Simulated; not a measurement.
# Bands by layer and vacuum level of monolayer Bi2Se3, strain +3 %, part 2 of 2

Aim: the bands that angle-resolved photoemission would see on monolayer Bi2Se3, strain +3 %, and the vacuum level. Spin–orbit coupling is left out of the bands unless a step names it.

DFT, PBEsol, plane-wave PAW, scalar-relativistic; PAW set soft_1.

So far, gap on the k-mesh (eV): step 2 (relaxation) 0.531.

### 3. Layer-resolved bands, DOS and potential (continued)

Peaks of A(k,E) at the labelled points: for each region the eleven nearest the zero at most, each over 6 % of that point's highest, and the highest may be left out; weight and spread sum the levels within three half widths or 0.3 eV, so near peaks share levels. Peaks of the spectral function, the first 40 of 68 rows:

| point | weight on | E (eV) | A (1/eV) | weight near the peak | rms spread of levels (eV) |
| --- | --- | --- | --- | --- | --- |
| K | total | -4.09 | 2.129 | 3 | 0.24 |
| K | total | -3.61 | 3.624 | 4 | 0.393 |
| K | total | -3.03 | 2.103 | 3 | 0.283 |
| K | total | -1.91 | 3.407 | 2 | 0 |
| K | total | -0.95 | 1.943 | 1 | 0 |
| K | total | -0.09 | 3.345 | 2 | 0 |
| K | total | 2.89 | 2.256 | 3 | 0.206 |
| K | total | 3.29 | 3.567 | 3 | 0.206 |
| K | total | 4.81 | 4.789 | 3 | 0.024 |
| K | top | -4.11 | 0.729 | 0.828 | 0.253 |
| K | top | -3.61 | 0.914 | 1.305 | 0.446 |
| K | top | -3.01 | 0.907 | 0.477 | 0 |
| K | top | -1.91 | 1.476 | 0.879 | 0 |
| K | top | -0.95 | 0.622 | 0.308 | 0 |
| K | top | -0.09 | 1.101 | 0.655 | 0 |
| K | top | 2.89 | 0.941 | 1.24 | 0.208 |
| K | top | 3.29 | 1.448 | 1.24 | 0.208 |
| K | top | 4.81 | 1.491 | 0.931 | 0.025 |
| K | middle | -3.61 | 1.794 | 1.388 | 0.235 |
| K | middle | -1.91 | 0.454 | 0.241 | 0 |
| K | middle | -0.95 | 0.698 | 0.383 | 0 |
| K | middle | -0.09 | 1.143 | 0.689 | 0 |
| K | middle | 3.29 | 0.669 | 0.518 | 0.197 |
| K | middle | 4.81 | 1.805 | 1.136 | 0.021 |
| Γ | total | -1.15 | 6.569 | 7 | 0.262 |
| Γ | total | -0.75 | 5.549 | 7 | 0.288 |
| Γ | total | 0.53 | 1.989 | 1 | 0 |
| Γ | total | 2.01 | 3.671 | 3 | 0.198 |
| Γ | total | 2.39 | 2.479 | 3 | 0.198 |
| Γ | total | 3.21 | 3.423 | 2 | 0 |
| Γ | top | -1.13 | 2.412 | 2.297 | 0.243 |
| Γ | top | -0.73 | 2.033 | 2.769 | 0.293 |
| Γ | top | -0.51 | 2.079 | 1.593 | 0.141 |
| Γ | top | 0.53 | 0.604 | 0.283 | 0 |
| Γ | top | 2.01 | 1.405 | 1.075 | 0.187 |
| Γ | top | 3.21 | 1.368 | 0.808 | 0 |
| Γ | middle | -1.41 | 2.264 | 1.722 | 0.121 |
| Γ | middle | -0.77 | 1.495 | 1.461 | 0.254 |
| Γ | middle | 0.53 | 0.779 | 0.434 | 0 |
| Γ | middle | 2.01 | 0.856 | 0.848 | 0.211 |

The DOS has structure finer than the step of the table below, so its rows give means over 2 eV, whole bins alone (the curve runs from -24.2 to 6.36 eV). Peaks (eV: height): total -22.3: 87.9; Se 4p -2.7: 4.44, -2.0: 4.92, -0.6: 9.28, 0.0: 6.65; Se 4s -12.7: 1.69, -12.1: 3.23, -11.6: 6.48, -9.0: 0.999; Bi 6p -2.7: 2.64, -2.0: 2.47, 2.5: 3.54, 3.4: 3.75; Bi 6s -12.1: 0.878, -10.0: 2.30, -9.6: 2.49, -9.0: 1.79.

The DOS by E, zero at the valence-band maximum; means over each step; values in states/eV/cell:

| E (eV) | total | Se 4p | Se 4s | Bi 6p | Bi 6s | Bi 5d |
| --- | --- | --- | --- | --- | --- | --- |
| -22 | 10.00 | 0.0129 | 0.00589 | 8.5e-4 | 3.9e-5 | 9.98 |
| -20 | 0 | 0 | 0 | 0 | 0 | 0 |
| -18 | 0 | 0 | 0 | 0 | 0 | 0 |
| -16 | 0 | 0 | 0 | 0 | 0 | 0 |
| -14 | 0.222 | 0.00674 | 0.125 | 0.0121 | 0.0785 | 0 |
| -12 | 2.78 | 0.0504 | 2.09 | 0.260 | 0.371 | 0.00569 |
| -10 | 1.56 | 0.148 | 0.322 | 0.0236 | 1.06 | 8.4e-4 |
| -8 | 0.441 | 0.0326 | 0.156 | 0.00748 | 0.245 | 0 |
| -6 | 0 | 0 | 0 | 0 | 0 | 0 |
| -4 | 1.67 | 0.942 | 0.0280 | 0.676 | 0.00738 | 0.00117 |
| -2 | 4.17 | 2.69 | 0.0937 | 1.29 | 0.0442 | 0.00429 |
| 0 | 3.20 | 2.87 | 0.0125 | 0.0971 | 0.163 | 0.00597 |
| 2 | 2.34 | 0.707 | 0.113 | 1.42 | 0.0114 | 0.00115 |
| 4 | 3.32 | 1.18 | 0.0390 | 1.77 | 0.0114 | 4.1e-4 |

Simulated valence spectra by photon energy, shown to 13 eV, since a deeper line would dwarf them at some energies; the 100 % can be that line's tail at the edge; this run's widths, added to any smearing of the DOS itself: Gaussian 0.3 eV, Lorentzian 0.1 eV plus 0.08 an eV of depth. The intensity by binding energy, zero at the valence-band maximum; values in % of the maximum within 13 eV:

| binding energy (eV) | 21.2 eV | 100 eV | 1486.7 eV | 5950 eV | 8047.8 eV |
| --- | --- | --- | --- | --- | --- |
| -1.0 | 1.81 | 3.43 | 2.88 | 2.73 | 2.38 |
| -0.5 | 5.01 | 5.32 | 6.17 | 5.20 | 4.50 |
| 0.0 | 63.3 | 37.8 | 66.2 | 49.7 | 43.1 |
| 0.5 | 93.5 | 53.9 | 94.2 | 62.0 | 50.4 |
| 1.0 | 46.6 | 28.9 | 46.6 | 33.0 | 27.3 |
| 1.5 | 54.6 | 35.7 | 53.4 | 47.8 | 42.7 |
| 2.0 | 72.7 | 46.7 | 70.8 | 67.2 | 60.9 |
| 2.5 | 49.0 | 32.4 | 48.5 | 48.3 | 44.3 |
| 3.0 | 47.2 | 30.2 | 46.5 | 47.6 | 43.8 |
| 3.5 | 32.7 | 21.7 | 32.9 | 34.7 | 32.1 |
| 4.0 | 21.7 | 16.2 | 22.6 | 24.7 | 23.0 |
| 4.5 | 12.0 | 11.3 | 13.7 | 15.3 | 14.2 |
| 5.0 | 3.48 | 6.93 | 5.80 | 6.82 | 6.32 |
| 5.5 | 1.73 | 6.44 | 4.44 | 5.52 | 5.14 |
| 6.0 | 1.17 | 6.72 | 4.29 | 5.61 | 5.28 |
| 6.5 | 0.932 | 7.40 | 4.64 | 6.36 | 6.08 |
| 7.0 | 0.875 | 8.63 | 5.55 | 8.02 | 7.83 |
| 7.5 | 1.05 | 11.3 | 7.84 | 12.1 | 12.1 |
| 8.0 | 1.66 | 16.8 | 12.9 | 21.2 | 21.7 |
| 8.5 | 2.53 | 22.9 | 18.6 | 31.5 | 32.7 |
| 9.0 | 4.31 | 33.8 | 29.1 | 50.8 | 53.3 |
| 9.5 | 5.42 | 38.2 | 34.5 | 61.5 | 64.9 |
| 10.0 | 5.03 | 36.4 | 32.5 | 57.6 | 60.7 |
| 10.5 | - | 34.6 | 26.2 | 43.3 | 44.6 |
| 11.0 | - | 51.8 | 34.3 | 52.9 | 53.0 |
| 11.5 | - | 91.5 | 59.4 | 90.7 | 90.6 |
| 12.0 | - | 93.2 | 61.5 | 94.4 | 94.5 |
| 12.5 | - | 68.6 | 45.6 | 70.5 | 70.7 |

Maxima picked by a test of local sharpness, so broad peaks and shoulders can be missing; peaks within 0.45 eV of a curve's cut are left out. Valence peaks, by row:

| photon energy (eV) | binding energy (eV) | height (% of the maximum within 13 eV) | main shell | its share (%) |
| --- | --- | --- | --- | --- |
| 21.2 | 9.712 | 5.597 | Bi 6s | 47.7 |
| 21.2 | 4.062 | 21.89 | Se 4p | 66.1 |
| 21.2 | 2.762 | 55.8 | Se 4p | 71.78 |
| 21.2 | 1.962 | 73.71 | Se 4p | 76.28 |
| 21.2 | 0.6118 | 100 | Se 4p | 97.56 |
| 100 | 22.36 | 1271 | Bi 5d | 99.95 |
| 100 | 11.76 | 100 | Se 4s | 85.19 |
| 100 | 9.612 | 38.42 | Se 4s | 61.1 |
| 100 | 4.062 | 16.36 | Se 4p | 40.61 |
| 100 | 2.762 | 35.93 | Se 4p | 55.4 |
| 100 | 1.962 | 47.22 | Se 4p | 61.41 |
| 100 | 0.6118 | 56.98 | Se 4p | 84.99 |
| 1487 | 22.36 | 522 | Bi 5d | 99.89 |
| 1487 | 11.76 | 65.37 | Se 4s | 82.05 |
| 1487 | 9.662 | 35.03 | Bi 6s | 42.88 |
| 1487 | 4.062 | 22.85 | Se 4p | 62.45 |
| 1487 | 2.762 | 54.97 | Se 4p | 69.81 |
| 1487 | 1.962 | 71.69 | Se 4p | 74.01 |
| 1487 | 0.6118 | 100 | Se 4p | 93.48 |
| 5950 | 22.36 | 572.9 | Bi 5d | 99.87 |
| 5950 | 11.76 | 100 | Se 4s | 79.38 |
| 5950 | 9.662 | 62.67 | Bi 6s | 57.98 |
| 5950 | 4.062 | 25 | Bi 6p | 50.99 |
| 5950 | 2.762 | 55.73 | Bi 6p | 48.42 |
| 5950 | 1.962 | 67.76 | Bi 6p | 44.24 |
| 5950 | 0.5618 | 63.61 | Se 4p | 79.58 |
| 5950 | 0.1118 | 57.31 | Se 4p | 64.49 |
| 8048 | 22.36 | 460.6 | Bi 5d | 99.84 |
| 8048 | 11.76 | 100 | Se 4s | 78.94 |
| 8048 | 9.662 | 66.24 | Bi 6s | 61.9 |
| 8048 | 4.062 | 23.27 | Bi 6p | 57.1 |
| 8048 | 2.762 | 51.32 | Bi 6p | 54.79 |
| 8048 | 2.012 | 61.47 | Bi 6p | 51.08 |
| 8048 | 0.5618 | 51.06 | Se 4p | 73.74 |
| 8048 | 0.1118 | 49.58 | Se 4p | 55.45 |

From the valence-band maximum. The planar mean, electrostatic potential by z:

| z (Å) | planar mean, electrostatic potential (eV) |
| --- | --- |
| 0.0 | 6.11 |
| 0.5 | 6.11 |
| 1.0 | 6.11 |
| 1.5 | 6.11 |
| 2.0 | 6.11 |
| 2.5 | 6.11 |
| 3.0 | 6.11 |
| 3.5 | 6.11 |
| 4.0 | 6.11 |
| 4.5 | 6.11 |
| 5.0 | 6.10 |
| 5.5 | 6.06 |
| 6.0 | 5.88 |
| 6.5 | 5.06 |
| 7.0 | 1.92 |
| 7.5 | 0.350 |
| 8.0 | -1.57 |
| 8.5 | -5.12 |
| 9.0 | -7.87 |
| 9.5 | -6.54 |
| 10.0 | -1.61 |
| 10.5 | -0.659 |
| 11.0 | 0.192 |
| 11.5 | -0.690 |
| 12.0 | -1.83 |
| 12.5 | -6.78 |
| 13.0 | -7.78 |
| 13.5 | -4.91 |
| 14.0 | -1.35 |
| 14.5 | 0.395 |
| 15.0 | 2.19 |
| 15.5 | 5.17 |
| 16.0 | 5.90 |
| 16.5 | 6.07 |
| 17.0 | 6.10 |
| 17.5 | 6.11 |
| 18.0 | 6.11 |
| 18.5 | 6.11 |
| 19.0 | 6.11 |
| 19.5 | 6.11 |
| 20.0 | 6.11 |
| 20.5 | 6.11 |
| 21.0 | 6.11 |
| 21.5 | 6.11 |

Shapes are the site's partial DOS without matrix elements, which overweights lines from ligand s bands. Table of intensity by emission energy less the core level's binding energy, zero at the valence-band maximum; read off at these points; values in % of the unpolarised maximum:

| emission energy less the core level's binding energy (eV) | Se K-beta valence | Se K-beta valence, E along x | Se K-beta valence, E along y | Se K-beta valence, E along z | Se L3-N1 |
| --- | --- | --- | --- | --- | --- |
| -24.0 | 0.638 | 0.641 | 0.641 | 0.634 | 0.960 |
| -22.0 | 0.823 | 0.828 | 0.828 | 0.814 | 1.44 |
| -20.0 | 0.896 | 0.897 | 0.897 | 0.894 | 1.97 |
| -18.0 | 1.11 | 1.11 | 1.11 | 1.11 | 3.37 |
| -16.0 | 1.53 | 1.53 | 1.53 | 1.55 | 7.37 |
| -14.0 | 2.48 | 2.44 | 2.44 | 2.56 | 26.7 |
| -12.0 | 4.14 | 4.22 | 4.22 | 3.97 | 97.8 |
| -10.0 | 6.75 | 7.23 | 7.23 | 5.79 | 41.3 |
| -8.0 | 8.17 | 8.28 | 8.28 | 7.96 | 18.5 |
| -6.0 | 15.1 | 15.4 | 15.4 | 14.4 | 5.55 |
| -4.0 | 45.6 | 47.3 | 47.3 | 42.3 | 4.90 |
| -2.0 | 89.9 | 89.3 | 89.3 | 91.0 | 7.38 |
| -1.0 | 99.8 | 93.2 | 93.2 | 113 | 4.11 |
| -0.9 | 100.0 | 93.1 | 93.1 | 114 | 3.82 |
| -0.8 | 99.8 | 92.7 | 92.7 | 114 | 3.56 |
| 0.0 | 81.4 | 76.6 | 76.6 | 91.1 | 2.22 |

Sums over each group's atoms; left-over states aren't shared out by site. Site centres, by row:

| group | element | shell | occupied states | centre of occupied part (eV) | centre up to the window's top (eV) |
| --- | --- | --- | --- | --- | --- |
| layer 1 | Se | 4s | 1.89 | -11.03 | -10.32 |
| layer 1 | Se | 4p | 4.449 | -1.79 | -0.5384 |
| layer 2 | Bi | 6s | 1.97 | -9.21 | -9.069 |
| layer 2 | Bi | 6p | 2.349 | -3.793 | 0.4527 |
| layer 2 | Bi | 5d | 9.998 | -22.31 | -22.31 |
| layer 3 | Se | 4s | 1.869 | -11.24 | -10.41 |
| layer 3 | Se | 4p | 4.615 | -2.158 | -0.7702 |
| other layers | Bi | 6s | 1.97 | -9.21 | -9.069 |
| other layers | Bi | 6p | 2.349 | -3.793 | 0.4527 |
| other layers | Bi | 5d | 9.998 | -22.31 | -22.31 |
| other layers | Se | 4s | 1.89 | -11.03 | -10.32 |
| other layers | Se | 4p | 4.449 | -1.79 | -0.5384 |

Window up to 6.4 eV. Shell moments, by row:

| element | shell | occupied states an atom | centre of occupied part (eV) | rms width of occupied part (eV) | centre up to the window's top (eV) | rms width up to the window's top (eV) |
| --- | --- | --- | --- | --- | --- | --- |
| Se | 4s | 1.883 | -11.1 | 2.301 | -10.35 | 3.849 |
| Se | 4p | 4.504 | -1.916 | 2.194 | -0.6157 | 3.063 |
| Bi | 6s | 1.97 | -9.21 | 3.282 | -9.069 | 3.513 |
| Bi | 6p | 2.349 | -3.793 | 3.239 | 0.4527 | 4.149 |
| Bi | 5d | 9.998 | -22.31 | 0.7671 | -22.31 | 0.8296 |

Broadened DOS, unweighted empty DOS against E, zero at the valence-band maximum; read off at these points:

E (eV), broadened DOS, unweighted empty DOS (states/eV/cell) and a bar:
```
    -0.94       0.00 
    -0.74       0.00 
    -0.54       0.00 
    -0.44       0.00 
    -0.24       0.00 
    -0.04       0.00 
     0.16       0.03 
     0.36       0.07 
     0.46       0.09 #
     0.66       0.09 #
     0.86       0.09 #
     1.06       0.27 ##
     1.26       0.66 ####
     1.46       1.07 #######
     1.56       1.25 ########
     1.76       1.48 #########
     1.96       1.57 ##########
     2.16       2.06 #############
     2.36       3.42 ######################
     2.46       4.14 ##########################
     2.66       4.73 ##############################
     2.86       4.13 ##########################
     3.06       3.67 #######################
     3.26       4.16 ##########################
     3.36       4.38 ############################
     3.56       3.84 ########################
     3.76       2.69 #################
     3.96       2.32 ###############
     4.16       2.68 #################
     4.36       3.21 ####################
     4.46       3.44 ######################
     4.66       3.65 #######################
     4.86       3.43 ######################
     5.06       3.16 ####################
     5.26       3.02 ###################
     5.36       2.85 ##################
     5.56       2.47 ################
     5.76       2.56 ################
```

Recipe: projected DOS times atomic cross section and asymmetry factor (linear light, 0° from the polarisation), occupied states only, Fermi edge at 300 K, a Lorentzian width of 0.1 eV growing by 0.08 eV per eV of binding energy, and a resolution of 0.3 eV. Each atom is damped by exp[−depth/(λ cos θ)], θ = 60° from the normal, λ from the universal curve. Curves are cut 10 eV under the photon energy, above any shell that the free atom's threshold puts out of reach, or at the lower edge of the window: 10.5 eV at 21.2 eV, 24.3 eV at 100 eV, 24.3 eV at 1486.7 eV, 24.3 eV at 5950 eV and 24.3 eV at 8047.8 eV. Matrix elements of the solid and inelastic losses aren't modelled, nor non-dipole terms, which matter above 3 keV.

How the area divides among the shells (%):

| shell | 21.2 eV | 100 eV | 1486.7 eV | 5950 eV | 8047.8 eV |
| --- | --- | --- | --- | --- | --- |
| Se 4s | 0.0 | 6.1 | 8.0 | 10.4 | 12.2 |
| Se 4p | 80.7 | 2.7 | 10.7 | 5.2 | 4.6 |
| Bi 6s | 2.7 | 0.5 | 2.6 | 5.7 | 7.5 |
| Bi 6p | 16.6 | 0.6 | 1.9 | 3.9 | 4.8 |
| Bi 5d | 0.0 | 90.1 | 76.9 | 74.8 | 70.9 |

Regions along c: top from 12.2 to 18.3 Å, middle from 9.8 to 12.2 Å.

States with weight above 0.08 nearest the zero at K of the zone, within the window kept, -4.5 to 5.0 eV (levels that the program groups as degenerate share a row):

| E (eV) | weight, total | weight, top | weight, middle |
| --- | --- | --- | --- |
| -4.12 | 1.00 | 0.37 | 0.26 |
| -3.61 | 2.00 | 0.46 | 1.08 |
| -3.01 | 1.00 | 0.48 | 0.05 |
| -1.91 | 2.00 | 0.88 | 0.24 |
| -0.96 | 1.00 | 0.31 | 0.38 |
| -0.10 | 2.00 | 0.66 | 0.69 |
| 2.86 | 1.00 | 0.43 | 0.15 |
| 3.29 | 2.00 | 0.81 | 0.37 |
| 4.80 | 2.00 | 0.56 | 0.87 |
| 4.85 | 1.00 | 0.37 | 0.27 |

States with weight above 0.08 nearest the zero at Γ of the zone, within the window kept, -4.5 to 5.0 eV (levels that the program groups as degenerate share a row):

| E (eV) | weight, total | weight, top | weight, middle |
| --- | --- | --- | --- |
| -1.44 | 2.00 | 0.46 | 1.07 |
| -1.20 | 1.00 | 0.22 | 0.56 |
| -1.12 | 2.00 | 0.95 | 0.09 |
| -0.75 | 2.00 | 0.66 | 0.68 |
| -0.48 | 1.00 | 0.46 | 0.08 |
| -0.45 | 1.00 | 0.47 | 0.06 |
| 0.53 | 1.00 | 0.28 | 0.43 |
| 2.00 | 2.00 | 0.78 | 0.43 |
| 2.42 | 1.00 | 0.29 | 0.42 |
| 3.20 | 2.00 | 0.81 | 0.38 |

States with weight above 0.08 nearest the zero at M of the zone, within the window kept, -4.5 to 5.0 eV (levels that the program groups as degenerate share a row):

| E (eV) | weight, total | weight, top | weight, middle |
| --- | --- | --- | --- |
| -2.91 | 1.00 | 0.29 | 0.43 |
| -2.81 | 1.00 | 0.45 | 0.11 |
| -2.70 | 1.00 | 0.26 | 0.48 |
| -2.09 | 1.00 | 0.48 | 0.04 |
| -1.52 | 1.00 | 0.41 | 0.18 |
| -0.72 | 1.00 | 0.28 | 0.44 |
| -0.62 | 1.00 | 0.37 | 0.27 |
| -0.41 | 1.00 | 0.36 | 0.27 |
| 1.73 | 1.00 | 0.40 | 0.20 |
| 3.03 | 1.00 | 0.41 | 0.18 |

The largest force component on a free atom is 0.078 eV/Å. The relaxation held a dispersion term that this run leaves out, so the two needn't agree; the term doesn't enter the levels.

### 4. Outcome

```
ionisation potential          : 6.11 eV
electron affinity (Kohn–Sham) : 5.66 eV
```

The valence top of monolayer Bi2Se3, strain +3 % lies 6.11 eV below the vacuum and the lowest empty level 5.66 eV. The gap on the path is indirect, from a point between Γ and M to Γ. At 21.2 eV the valence spectrum has its highest listed peaks within 10.1 eV at 0.6 eV (Se 4p), 2.0 eV (Se 4p) and 2.8 eV (Se 4p). At 1486.7 eV the valence spectrum has its highest listed peaks within 13 eV at 0.6 eV (Se 4p), 2.0 eV (Se 4p), 2.8 eV (Se 4p), 9.7 eV (mixed, Bi 6s leading) and 11.8 eV (Se 4s), and the deeper Bi 5d line at 22.4 eV is higher still (without the spin–orbit splitting that a measurement shows). The shell named is the one with most of the intensity, cross sections included, not always the one with most states there. The strain counts from the parent's lattice, not from this functional's own. Where the k-mesh misses a band edge that the path finds, ionisation potential and affinity are moved to the path's edges (step: bands). Semilocal functionals put filled localised shells such as Bi 5d too near the top of the filled states. Spin–orbit coupling is left out, which matters for the heavy atoms here. The affinity uses the Kohn–Sham gap, which is too small, so the true affinity is lower and the true ionisation potential usually higher.

Run times and hardware (Bi2Se3, 5 atoms, k-mesh 6×6×1, cutoff 420 eV), all on 4 threads of Intel Xeon at 2.50GHz (Skylake/Cascade Lake), shared host:

| run | level | wall time |
| --- | --- | --- |
| relaxation of atoms | PBEsol+D3(BJ) | 17 s |
| SCF, states at listed k-points and DOS | PBEsol | 23 s |

[Logs are printed without paths, hosts, clocks, repeated set-up lines and the standing remarks that a program may print on its own settings, such as how far it seeks lower states.]

[Hosts, paths, dates, database ids (printed as entryN), source tags and the programs' standing remarks are cut or masked in the printed files.]

[Maps of the electrostatic potential energy from the program leave out the sawtooth potential of an applied field or a dipole correction, so their vacuum need not be flat; work functions include it.]
